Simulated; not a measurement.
# One crystal, many levels of theory: HfS2 (layers cut from the bulk crystal)

Aim: the gap of HfS2 (layers cut from the bulk crystal) at several levels of theory on one structure, with the time that each takes.

Method: density functionals, hybrids and G0W0, plane waves, PAW.

## 1. The starting structure

The cell holds 9 atoms: 6 S and 3 Hf. Cell: a = 3.615 Å, b = 3.615 Å, c = 52.100 Å, α = 90.0°, β = 90.0°, γ = 120.0°. It derives from HfS2. Regions: layer 1, 3 atoms (2 S and 1 Hf); layer 2, 3 atoms (2 S and 1 Hf); layer 3, 3 atoms (2 S and 1 Hf). Vacuum lies along c.

The structure was relaxed with PBE-D3(BJ). At the settings of the band run the largest force is still 0.09 eV/Å. The runs that relaxed it are not among those shown. Spin-orbit coupling is left out unless a step names it. The Coulomb interaction is cut off across the vacuum.

The logs state that the PAW files were generated under PBE.

## 2. PBE on the 6×6×1 mesh

Levels along a band path and on the mesh show where this functional puts the band edges.

This step: DFT, PBE, plane waves, PAW; PAW set soft_1.

The input, input.yaml:

```yaml
crystal:
  lattice:
    - [3.6146916318, 0.0, 0.0]
    - [-1.8073458159, 3.13041478, 0.0]
    - [0.0, 0.0, 52.1]
  atoms:
    - { symbol: S, position: [0.3333333333, 0.6666666667, 0.3613038786] }
    - { symbol: Hf, position: [0.0, 0.0, 0.3892442734] }
    - { symbol: S, position: [0.6666666667, 0.3333333333, 0.4171351214] }
    - { symbol: S, position: [0.3333333333, 0.6666666667, 0.4721230365] }
    - { symbol: Hf, position: [0.0, 0.0, 0.5] }
    - { symbol: S, position: [0.6666666667, 0.3333333333, 0.5278769635] }
    - { symbol: S, position: [0.3333333333, 0.6666666667, 0.5828648786] }
    - { symbol: Hf, position: [0.0, 0.0, 0.6107557266] }
    - { symbol: S, position: [0.6666666667, 0.3333333333, 0.6386961214] }
  periodic: [true, true, false]
kpoints:
  mp_grid: { grid: [6, 6, 1] }
  band_path:
    path:
      - [0, 0, 0]
      - [0.5, 0, 0]
      - [0.3333333333333, 0.3333333333333, 0]
      - [0, 0, 0]
    npoints: 10
hamiltonian:
  xc: pbe
  pseudopotentials: { kind: paw, paw: { folder: soft_1 } }
scf:
  occupations: { method: fermi_dirac, width: 0.02 }
  n_extra_bands: 7
output:
  eigenvalues: true
  forces: true
  stress: true
  write_density: true
  write_potential: true
  elf: true
  volumetric_format: npy
```

Launch:

```sh
> dft run input.yaml --threads 4 --pin off --max-ram 17510MiB --backend cpu --events-out ev --progress --plain --runs-dir out
```

Numbers of over 12 decimals in the logs are rounded to 6 here.

Output:

```text
scf.n_extra_bands = 7 over 57 filled bands (N_el = 114.0): the run solves 64 bands
Engine: dft, aarch64-unknown-linux-gnu
Pseudopotentials: kind: paw
Pseudopotential: S, paw, valence charge 6, recommended cutoff 420 eV (normal), soft_1/S.paw
Pseudopotential: Hf, paw, valence charge 26, recommended cutoff 420 eV (normal), soft_1/Hf.paw
Functional definition: PBE
  parameter kappa = 0.804
  parameter beta = 0.066725
  exchange = pbe_x(kappa = kappa, mu = beta*pi^2/3)
  correlation = pbe_c(beta = beta)
Crystal: 9 atoms, lattice volume = 589.537 Å³
Basis set: ecut = 420 eV, 11407 PW (Γ), exchange–correlation on 50×50×720 points (8 copies of the dense FFT grid, shifted against one another)
Bands: 64, of which v1, the nominal top of the filled ones, is band 57 counted from 1 (56 counted from 0)
Symmetry: 12 space group operations
Space group: P-3m1 (ITA 164), of the structure as read, at distance tolerance 8.4e-5 Å
k-points: 7 of 36
Non-local potential: S, projectors of the file, l = 0: 2, l = 1: 2, l = 2: 1
Non-local potential: Hf, projectors of the file, l = 0: 3, l = 1: 2, l = 2: 2, l = 3: 3
PAW form: soft (Blöchl's): semilocal exchange-correlation on the pseudo side does not see the compensation charge
PAW one-centre angular grid: S, 110 points (default); XC on 64 Gauss nodes
PAW one-centre angular grid: Hf, 590 points (default); XC on 64 Gauss nodes
Initial density: superposition of atomic densities (neutral atoms: chi_scale 0, normalization atom)
Initial wavefunctions: pseudopotential atomic-orbital guess
Functional: x = pbe(κ = 0.804, μ = 0.219515), c = pbe(β = 0.066725)
SCF iter   1: F=—  HF=-52595.594136 eV  |F-HF|=—  |Δ(HF+E_count)|=         —  Δρ=3.08e-2  dr2=8.93e0  ethr=3.10e-3  ⟨swp⟩=13.9  Hψ=2912  notcnv=0
preconditioner: auto → Resta (q_TF=auto, 2.075 Å⁻¹)  ε∞=2.8  [insulator: Δε(μ)=2.066 eV  Ē_g=10.714 eV  σ=0.020 eV  W_gap=1.00  n_scr=88 (ndim 8)  ℏωp=14.5 eV  f_vac=0.657  D(μ)=0.00/eV (n_scr^D=0)  ε∞_Penn≈2.8  vacuum switching on, ρ_ref=8.3e-3 e/Å³]
SCF iter   2: F=—  HF=-52593.136583 eV  |F-HF|=—  |Δ(HF+E_count)|=    2.46e0  Δρ=1.20e-2  dr2=9.25e-1  ethr=3.10e-3  ⟨swp⟩=4.7  Hψ=1259  notcnv=0  defer=8
SCF iter   3: F=—  HF=-52592.982123 eV  |F-HF|=—  |Δ(HF+E_count)|=   1.54e-1  Δρ=5.91e-3  dr2=1.66e-1  ethr=8.12e-4  ⟨swp⟩=2.7  Hψ=915  notcnv=0  defer=8
SCF iter   4: F=—  HF=-52592.982650 eV  |F-HF|=—  |Δ(HF+E_count)|=   5.27e-4  Δρ=2.52e-3  dr2=2.45e-2  ethr=1.46e-4  ⟨swp⟩=3.9  Hψ=1158  notcnv=0  defer=8
SCF iter   5: F=—  HF=-52592.986681 eV  |F-HF|=—  |Δ(HF+E_count)|=   4.03e-3  Δρ=4.48e-4  dr2=3.01e-3  ethr=2.15e-5  ⟨swp⟩=3.3  Hψ=1071  notcnv=0  defer=8
SCF iter   6: F=—  HF=-52592.986288 eV  |F-HF|=—  |Δ(HF+E_count)|=   3.93e-4  Δρ=2.24e-4  dr2=1.54e-3  ethr=2.64e-6  ⟨swp⟩=3.4  Hψ=1040  notcnv=0  defer=8
SCF iter   7: F=—  HF=-52592.986165 eV  |F-HF|=—  |Δ(HF+E_count)|=   1.23e-4  Δρ=1.05e-4  dr2=6.66e-5  ethr=1.35e-6  ⟨swp⟩=2.9  Hψ=787  notcnv=0  defer=8
SCF iter   8: F=—  HF=-52592.986462 eV  |F-HF|=—  |Δ(HF+E_count)|=   2.97e-4  Δρ=3.90e-5  dr2=1.24e-5  ethr=5.84e-8  ⟨swp⟩=3.1  Hψ=1100  notcnv=0  defer=8
SCF iter   9: F=—  HF=-52592.986472 eV  |F-HF|=—  |Δ(HF+E_count)|=   1.05e-5  Δρ=1.91e-5  dr2=2.34e-6  ethr=1.08e-8  ⟨swp⟩=2.9  Hψ=978  notcnv=0  defer=8
SCF iter  10: F=—  HF=-52592.986472 eV  |F-HF|=—  |Δ(HF+E_count)|=   4.77e-7  Δρ=5.76e-6  dr2=2.88e-7  ethr=2.06e-9  ⟨swp⟩=3.0  Hψ=1034  notcnv=0  defer=8
SCF iter  11: F=-52592.986472 eV  HF=-52592.986472 eV  |F-HF|=3.49e-10  |Δ(HF+E_count)|=   6.57e-9  Δρ=2.00e-6  dr2=3.31e-8  ethr=8.77e-11  ⟨swp⟩=29.1  Hψ=5949  notcnv=0
SCF 1 converged in 11 iterations: F = -52592.986472 eV  dr2 = 3.31e-8
  Residual-converged pass: ⟨swp⟩=1.0  Hψ=476  notcnv=0  max |occ|·‖R‖ = 7.0e-9 eV (tolerance 1.0e-8 eV)  dr2=3.31e-8  dr2_onsite=1.90e-8  max |Δocc| = 8.1e-22
[...]
NSCF: frozen V_eff on 31 k-points
SCF converged after 11 iterations
Free energy (F): -52592.986472 eV
Harris-Foulkes:  -52592.986472 eV  (|F-HF|=3.49e-10)
Internal energy: -52592.986472 eV  (E = F + TS)
E sigma→0 (E₀):  -52592.986472 eV
Fermi energy:    -5.764107 eV
--- Per-component energies (eV) ---
  E_band       = -2371.304599
  E_kinetic    = 1849.888730
  E_local      = -805288.078655  (includes V_loc(G=0)·N_el)
  E_nonlocal   = 390.277929
  E_hartree    = 401086.427245
  E_xc         = -1332.263077
  E_vxc        = -1259.446154  (∫ρ·V_xc dr)
  E_paw        = -26744.579734  (= ΣΔE_a)
  E_vpaw       = -236.789879  (= ΣTr[D̂ρ^β])
  E_aug_tail   = 0.000246  (compensation charges beyond the density's cutoff)
  E_ewald      = 377445.340845
  E_smearing   = -0.000000  (= −TS)
  E_closure    = -0.000000  (closes the sum)
  Σ components = -52592.986472   (vs F -52592.986472, Δ=0.00e0)
--- Forces (eV/Å), atoms counted from 1 ---
  atom   1  S     -0.00000000     0.00000000    -0.08819859
  atom   2  Hf     0.00000000    -0.00000000    -0.07510340
  atom   3  S      0.00000000    -0.00000000    -0.03573045
  atom   4  S      0.00000000     0.00000000     0.02064345
  atom   5  Hf     0.00000000     0.00000000     0.00000000
  atom   6  S     -0.00000000    -0.00000000    -0.02064345
  atom   7  S     -0.00000000     0.00000000     0.03573045
  atom   8  Hf     0.00000000     0.00000000     0.07510340
  atom   9  S      0.00000000    -0.00000000     0.08819859
  max |Σ_I F_I| component: 1.39e-17 eV/Å
--- 2D stress c σ (N/m, compression-positive) ---
        4.064345       0.000000       0.000000
        0.000000       4.064345       0.000000
        0.000000       0.000000       0.000000
  P = ½ c Tr σ = 4.0643 N/m
--- Band table (eV; the first three rows and the last of 7) ---
  k-point 0: bands = [... 53 lower, -6.3602, -6.3602, -6.3122, -6.3122, -4.3223, -4.3223, -4.2940, -4.2940, ... 3 higher]
  k-point 1: bands = [... 53 lower, -6.9481, -6.8783, -6.8000, -6.4286, -4.4611, -4.4343, -4.4246, -3.5346, ... 3 higher]
  k-point 2: bands = [... 53 lower, -7.4012, -7.3172, -7.2807, -6.9501, -5.0065, -4.9528, -4.9114, -2.6390, ... 3 higher]
  k-point 6: bands = [... 53 lower, -8.1801, -8.1167, -8.1167, -7.9646, -3.6193, -3.5291, -3.4625, -2.9006, ... 3 higher]
```

It took 13 s on 4 threads of Arm Neoverse V2, shared host; peak memory 1.4 GiB; 51 s of CPU time.

Numbers from this step:

```
filled bands                    : 57
gap                             : 1.103 eV
valence top at                  : Γ
conduction bottom at            : M
least direct gap                : 1.913 eV
cell height                     : 52.10 Å
thickness between outer atoms   : 14.45 Å
ionisation potential (top face) : 6.312 eV
electron affinity (top face)    : 5.209 eV
```

Over mesh and path the gap is 1.103 eV, from k = Γ to k = (0.500, 0.000, 0.000). The least direct gap found is 1.913 eV, at k = (0.300, 0.000, 0.000).

## 3. PBE+SOC on the 6×6×1 mesh

This run has two-component orbitals with spin-orbit coupling.

This step: DFT, PBE with spin-orbit coupling, plane waves, PAW; PAW set soft_1.

input.yaml: that of step 2 with these lines changed.

```diff
@@ -20,13 +20,16 @@
     path:
-      - [0, 0, 0]
-      - [0.5, 0, 0]
-      - [0.3333333333333, 0.3333333333333, 0]
-      - [0, 0, 0]
-    npoints: 10
+      - [0.0, 0.0, 0.0]
+      - [0.5, 0.0, 0.0]
+      - [0.3333333333, 0.3333333333, 0.0]
+      - [0.3, 0.0, 0.0]
+    npoints: 1
 hamiltonian:
   xc: pbe
-  pseudopotentials: { kind: paw, paw: { folder: soft_1 } }
+  pseudopotentials: { kind: paw_fr, paw: { folder: soft_1 } }
 scf:
   occupations: { method: fermi_dirac, width: 0.02 }
-  n_extra_bands: 7
+  n_extra_bands: 14
+magnetization:
+  noncollinear: true
+  spin_orbit: true
 output:
```

Output:

```text
[...]
non-collinear run that drives no moment, with spin-orbit: no starting moment large enough to seed its density (crystal.atoms[].spin), no starting occupations that ask for one, no magnetisation constraint and no magnetic field, so the semilocal B_xc is pinned to zero
Crystal: 9 atoms, lattice volume = 589.537 Å³
Basis set: ecut = 420 eV, 11407 PW (Γ), exchange–correlation on 50×50×720 points (8 copies of the dense FFT grid, shifted against one another)
Bands: 128, of which v1, the nominal top of the filled ones, is band 114 counted from 1 (113 counted from 0)
Symmetry: 12 space group operations + 12 with time reversal
[...]
k-points: 7 of 36
Projection manifold: j_resolved (fully-relativistic pseudo-atomic orbitals)
[...]
atom   5  Hf     0.00000000    -0.00000000     0.00000000
  atom   6  S      0.00000000    -0.00000000    -0.03326693
  atom   7  S     -0.00000000     0.00000000     0.04824882
  atom   8  Hf    -0.00000000     0.00000000     0.07493728
  atom   9  S      0.00000000    -0.00000000     0.07552568
  max |Σ_I F_I| component: 1.39e-17 eV/Å
--- 2D stress c σ (N/m, compression-positive) ---
        3.777935       0.000000       0.000000
        0.000000       3.777935       0.000000
        0.000000       0.000000       0.000000
  P = ½ c Tr σ = 3.7779 N/m
--- Band table (eV; the first three rows and the last of 7) ---
  k-point 0: bands = [... 110 lower, -6.2928, -6.2928, -6.2432, -6.2432, -4.3339, -4.3339, -4.3128, -4.3128, ... 10 higher]
  k-point 1: bands = [... 110 lower, -6.7723, -6.7723, -6.4212, -6.4212, -4.4577, -4.4577, -4.4322, -4.4322, ... 10 higher]
  k-point 2: bands = [... 110 lower, -7.2375, -7.2375, -6.9311, -6.9311, -4.9999, -4.9999, -4.9465, -4.9465, ... 10 higher]
  k-point 6: bands = [... 110 lower, -8.1082, -8.1082, -7.9456, -7.9456, -3.6212, -3.6212, -3.5341, -3.5341, ... 10 higher]
[key lines of the parts left out:]
SCF converged after 11 iterations
Magnetization: |M| = 0.0000 μB,  M = (+0.0000, +0.0000, +0.0000) μB
Free energy (F): -52648.951342 eV
Fermi energy:    -5.733604 eV
```

Run time: 89 s. Hardware: 4 threads; peak memory 4 GiB.

Numbers from this step:

- gap: 1.040 eV
- valence top at: Γ
- conduction bottom at: M
- least direct gap: 1.907 eV
- cell height: 52.10 Å
- thickness between outer atoms: 14.45 Å
- ionisation potential (top face): 6.243 eV
- electron affinity (top face): 5.203 eV

Over mesh and listed points the gap is 1.040 eV, from k = Γ to k = (0.500, 0.000, 0.000). The least direct gap found is 1.907 eV, at k = (0.300, 0.000, 0.000). PBE+SOC against PBE: 1.040 − 1.103 = −0.063 eV, with the same mesh, set of files (read in its fully relativistic form for the spin-orbit run) and cutoff, and both edges at the same k points. The spin-orbit run sees mesh and listed points alone, so its gap is an upper bound: the coupling can move an edge off these points, and the change over the zone, its sign included where it is small, is not known.

## 4. HSE06 on the 6×6×1 mesh

HSE06 mixes in a quarter of exact exchange at short range.

This step: DFT, HSE06, plane waves, PAW; PAW set soft_1.

input.yaml: that of step 3 with these lines changed.

```diff
@@ -26,17 +26,8 @@
 hamiltonian:
-  xc: pbe
-  pseudopotentials: { kind: paw_fr, paw: { folder: soft_1 } }
+  xc: hse06
+  pseudopotentials: { kind: paw, paw: { folder: soft_1 } }
 scf:
-  occupations: { method: fermi_dirac, width: 0.02 }
-  n_extra_bands: 14
-magnetization:
-  noncollinear: true
-  spin_orbit: true
+  occupations: { method: fixed }
+  n_extra_bands: 7
 output:
   eigenvalues: true
-  forces: true
-  stress: true
-  write_density: true
-  write_potential: true
-  elf: true
-  volumetric_format: npy
```

Output:

```text
[...]
davidson cushion auto → on  (no smearing: the cushion is to keep the highest requested band from converging to the state above it; pin scf.eigensolver.cushion to override)
Crystal: 9 atoms, lattice volume = 589.537 Å³
Basis set: ecut = 420 eV, 11407 PW (Γ)
Bands: 64, of which v1, the nominal top of the filled ones, is band 57 counted from 1 (56 counted from 0)
Symmetry: 12 space group operations
[...]
k-points: 7 of 36
[...]
k-point 0: bands = [... 53 lower, -7.0079, -7.0079, -6.9558, -6.9558, -4.0132, -4.0132, -3.9818, -3.9818, ... 3 higher]
  k-point 1: bands = [... 53 lower, -7.6188, -7.5414, -7.4800, -7.0732, -4.1934, -4.1588, -4.1446, -3.1731, ... 3 higher]
  k-point 2: bands = [... 53 lower, -8.1629, -8.0699, -8.0162, -7.6589, -4.7890, -4.7400, -4.7033, -2.1630, ... 3 higher]
  k-point 6: bands = [... 53 lower, -9.0654, -8.9461, -8.9461, -8.8375, -3.2573, -3.1449, -3.0604, -2.4725, ... 3 higher]
  the weakly bound empty levels are not read free of the cell's end (exact_exchange)
[key lines of the parts left out:]
Free energy (F): -52597.932956 eV
Fermi energy:    -6.955808 eV
```

Elapsed: 4 min, on 4 threads; peak memory 10 GiB.

This step gave:

```yaml
gap: 1.934 eV
valence_top_at: Γ
conduction_bottom_at: M
least_direct_gap: 2.837 eV
ionisation_potential_top_face: 6.956 eV
electron_affinity_top_face: 5.022 eV
exact_exchange_fraction: 0.25
```

Over mesh and listed points the gap is 1.934 eV, from k = Γ to k = (0.500, 0.000, 0.000). The least direct gap found is 2.837 eV, at k = (0.300, 0.000, 0.000). HSE06 against PBE: 1.934 − 1.103 = +0.831 eV, with the same mesh, files and cutoff, and both edges at the same k points.

## 5. G0W0@PBE, 6×6×1 mesh, 473 empty bands, screening to 50 eV, PAW set soft_1 files

G0W0 replaces the xc potential by a self-energy built once from the orbitals of the start. Levels are corrected in the window of bands that the input names, at points of the mesh.

This step: G0W0 on PBE, plane waves, PAW; PAW set soft_1.

input.yaml: that of step 4 with these lines changed.

```diff
@@ -18,11 +18,4 @@
   mp_grid: { grid: [6, 6, 1] }
-  band_path:
-    path:
-      - [0.0, 0.0, 0.0]
-      - [0.5, 0.0, 0.0]
-      - [0.3333333333, 0.3333333333, 0.0]
-      - [0.3, 0.0, 0.0]
-    npoints: 1
 hamiltonian:
-  xc: hse06
+  xc: pbe
   pseudopotentials: { kind: paw, paw: { folder: soft_1 } }
@@ -30,4 +23,8 @@
   occupations: { method: fixed }
-  n_extra_bands: 7
-output:
-  eigenvalues: true
+  convergence: { dr2_threshold: 1.0e-10 }
+gw:
+  n_empty_bands: 473
+  ecut_chi: 50.0
+  qp_bands: [v3, c3]
+  qp_kpoints: band_edges
+  screening: { model: contour_deformation }
```

Output:

```text
[...]
Crystal: 9 atoms, lattice volume = 589.537 Å³
Basis set: ecut = 420 eV, 11407 PW (Γ)
Bands: 69, of which v1, the nominal top of the filled ones, is band 57 counted from 1 (56 counted from 0)
Symmetry: 12 space group operations
[...]
k-points: 7 of 36
[...]
1    56     -6.7997   -17.9996     2.2917   -15.4215  0.7316    -7.0885    -7.0862  root
[...]
3    57     -7.2454   -18.2258     2.4628   -15.4782  0.7293    -7.5326    -7.5302  root
     3    58     -5.2089   -10.2131    -3.6575   -14.4905  0.7541    -4.5793    -4.5890  root
     3    59     -5.1387   -10.3422    -3.6063   -14.6016  0.7503    -4.4742    -4.4857  root
     3    60     -5.1068   -10.3953    -3.6085   -14.6464  0.7522    -4.4536    -4.4643  root
[key lines of the parts left out:]
SCF converged after 14 iterations
Free energy (F): -52592.986583 eV
Fermi energy:    -6.311982 eV
```

Run time: 6 min. Hardware: 4 threads; peak memory 4.7 GiB; 23 min of CPU time.

Numbers from this step:

| Item | Value |
| --- | --- |
| bands summed | 530 |
| plane waves in the screening matrix | 469 |
| G0W0 gap over the corrected points | 1.922 eV |
| k of the valence top | 0, 0, 0 |
| k of the conduction bottom | 0, -0.5, 0 |
| starting gap on the mesh | 1.103 eV |
| Z at the valence top | 0.7447 |
| Z at the conduction bottom | 0.7541 |
| least direct G0W0 gap over the corrected points | 2.834 eV |

Over 4 of 7 irreducible mesh points the G0W0 gap is 1.922 eV, from k = Γ to k = (0.000, -0.500, 0.000). The PBE gap of this run on the mesh is 1.103 eV. The two states that bound the G0W0 gap lie that far apart at the start, so the correction of the gap is 1.922 − 1.103 = +0.819 eV.

## 6. The ladder

Each gap is the least one over the points named; times are wall times on shared hosts, not benchmarks. A G0W0 time includes the run's own self-consistent start. Runs with listed points see these and the mesh alone, so an edge that moves elsewhere is missed. Rows marked * are further runs, not shown as steps, whose inputs differ from the G0W0 step on the same start in the columns given; solver thresholds can differ too. Symmetry makes (0.500, 0.000, 0.000) and (0.000, -0.500, 0.000) one point.

```csv
level,mesh,"files, cutoff","bands summed, screening",points,gap (eV),valence top,conduction bottom,least direct gap (eV),time
PBE,6×6×1,"soft_1 PAW, 420 eV",-,mesh and path,1.103,Γ,"(0.500, 0.000, 0.000)",1.913,13 s
PBE+SOC,6×6×1,"soft_1 PAW, 420 eV",-,mesh and listed points,1.040,Γ,"(0.500, 0.000, 0.000)",1.907,89 s
HSE06,6×6×1,"soft_1 PAW, 420 eV",-,mesh and listed points,1.934,Γ,"(0.500, 0.000, 0.000)",2.837,4 min
G0W0@PBE*,6×6×1,"soft_1 PAW, 420 eV","255, 28 eV",4 of 7 irreducible mesh points,1.912,Γ,"(0.000, -0.500, 0.000)",2.855,2.2 min
G0W0@PBE,6×6×1,"soft_1 PAW, 420 eV","530, 50 eV",4 of 7 irreducible mesh points,1.922,Γ,"(0.000, -0.500, 0.000)",2.834,6 min
```

## 7. Outcome

| Quantity | Value |
| --- | --- |
| PBE, over mesh and path | 1.103 eV |
| PBE+SOC, over mesh and listed points | 1.040 eV |
| HSE06, over mesh and listed points | 1.934 eV |
| G0W0@PBE (530 bands, 6×6×1), over 4 of 7 irreducible mesh points | 1.922 eV |
| known limits | finite bands, screening cutoff and k mesh; no spin-orbit coupling in G0W0; screening cutoff under 40 eV in some runs |

What this shows: The rows run from 1.040 eV (PBE+SOC) to 1.934 eV (HSE06). They differ in bands and screening cutoff of G0W0 and the points over which the gap was sought as well as in level, so only pairs that share these are like for like. PBE+SOC against PBE: 1.040 − 1.103 = −0.063 eV, with the same mesh, set of files (read in its fully relativistic form for the spin-orbit run) and cutoff, and both edges at the same k points. The spin-orbit run sees mesh and listed points alone, so its gap is an upper bound: the coupling can move an edge off these points, and the change over the zone, its sign included where it is small, is not known. HSE06 against PBE: 1.934 − 1.103 = +0.831 eV, with the same mesh, files and cutoff, and both edges at the same k points. G0W0@PBE (530 bands, 6×6×1) moves the gap of its own start on the mesh by 1.922 − 1.103 = +0.819 eV, between the same two levels. Both edges that PBE shows over mesh and path lie at k points where levels were corrected. Levels at other points were not corrected, so a lower G0W0 gap elsewhere in the zone is not ruled out. What spin-orbit coupling does to the G0W0 levels was not computed, so no sum with the G0W0 gap is formed. For G0W0@PBE: from 255 bands and 28 eV to 530 bands and 50 eV the gap moves by 1.922 − 1.912 = +0.010 eV; bands and screening cutoff rise together, so their parts are not told apart. Two runs can't test a law of convergence, so the limit is not known. The G0W0 runs are scalar-relativistic. No pair of G0W0 runs that differ in the mesh alone is shown (6×6×1 is a supercell whose nearest images lie 22 Å apart), so the error from the mesh is not known here. G0W0 is shown with one set of atomic data (soft_1 PAW), so the error from the files is not known here. A screening cutoff under 40 eV is crude: G0W0@PBE with 255 bands at 28 eV.

[Paths, hosts, dates, memory and timing lines, banners, echoed tables and standing remarks are left out of the program output.]

[Logs are printed without paths, hosts, clocks, repeated set-up lines and the standing remarks that a program may print on its own settings, such as how far it seeks lower states.]

[Runs of the session that timed out or met a known fault of the program may be left out.]

[Cells called generated may have been cut or substituted from an entry of the Crystallography Open Database or the Materials Project.]

[Hosts, paths, dates, database ids (printed as entryN), source tags and the programs' standing remarks are cut or masked in the printed files.]
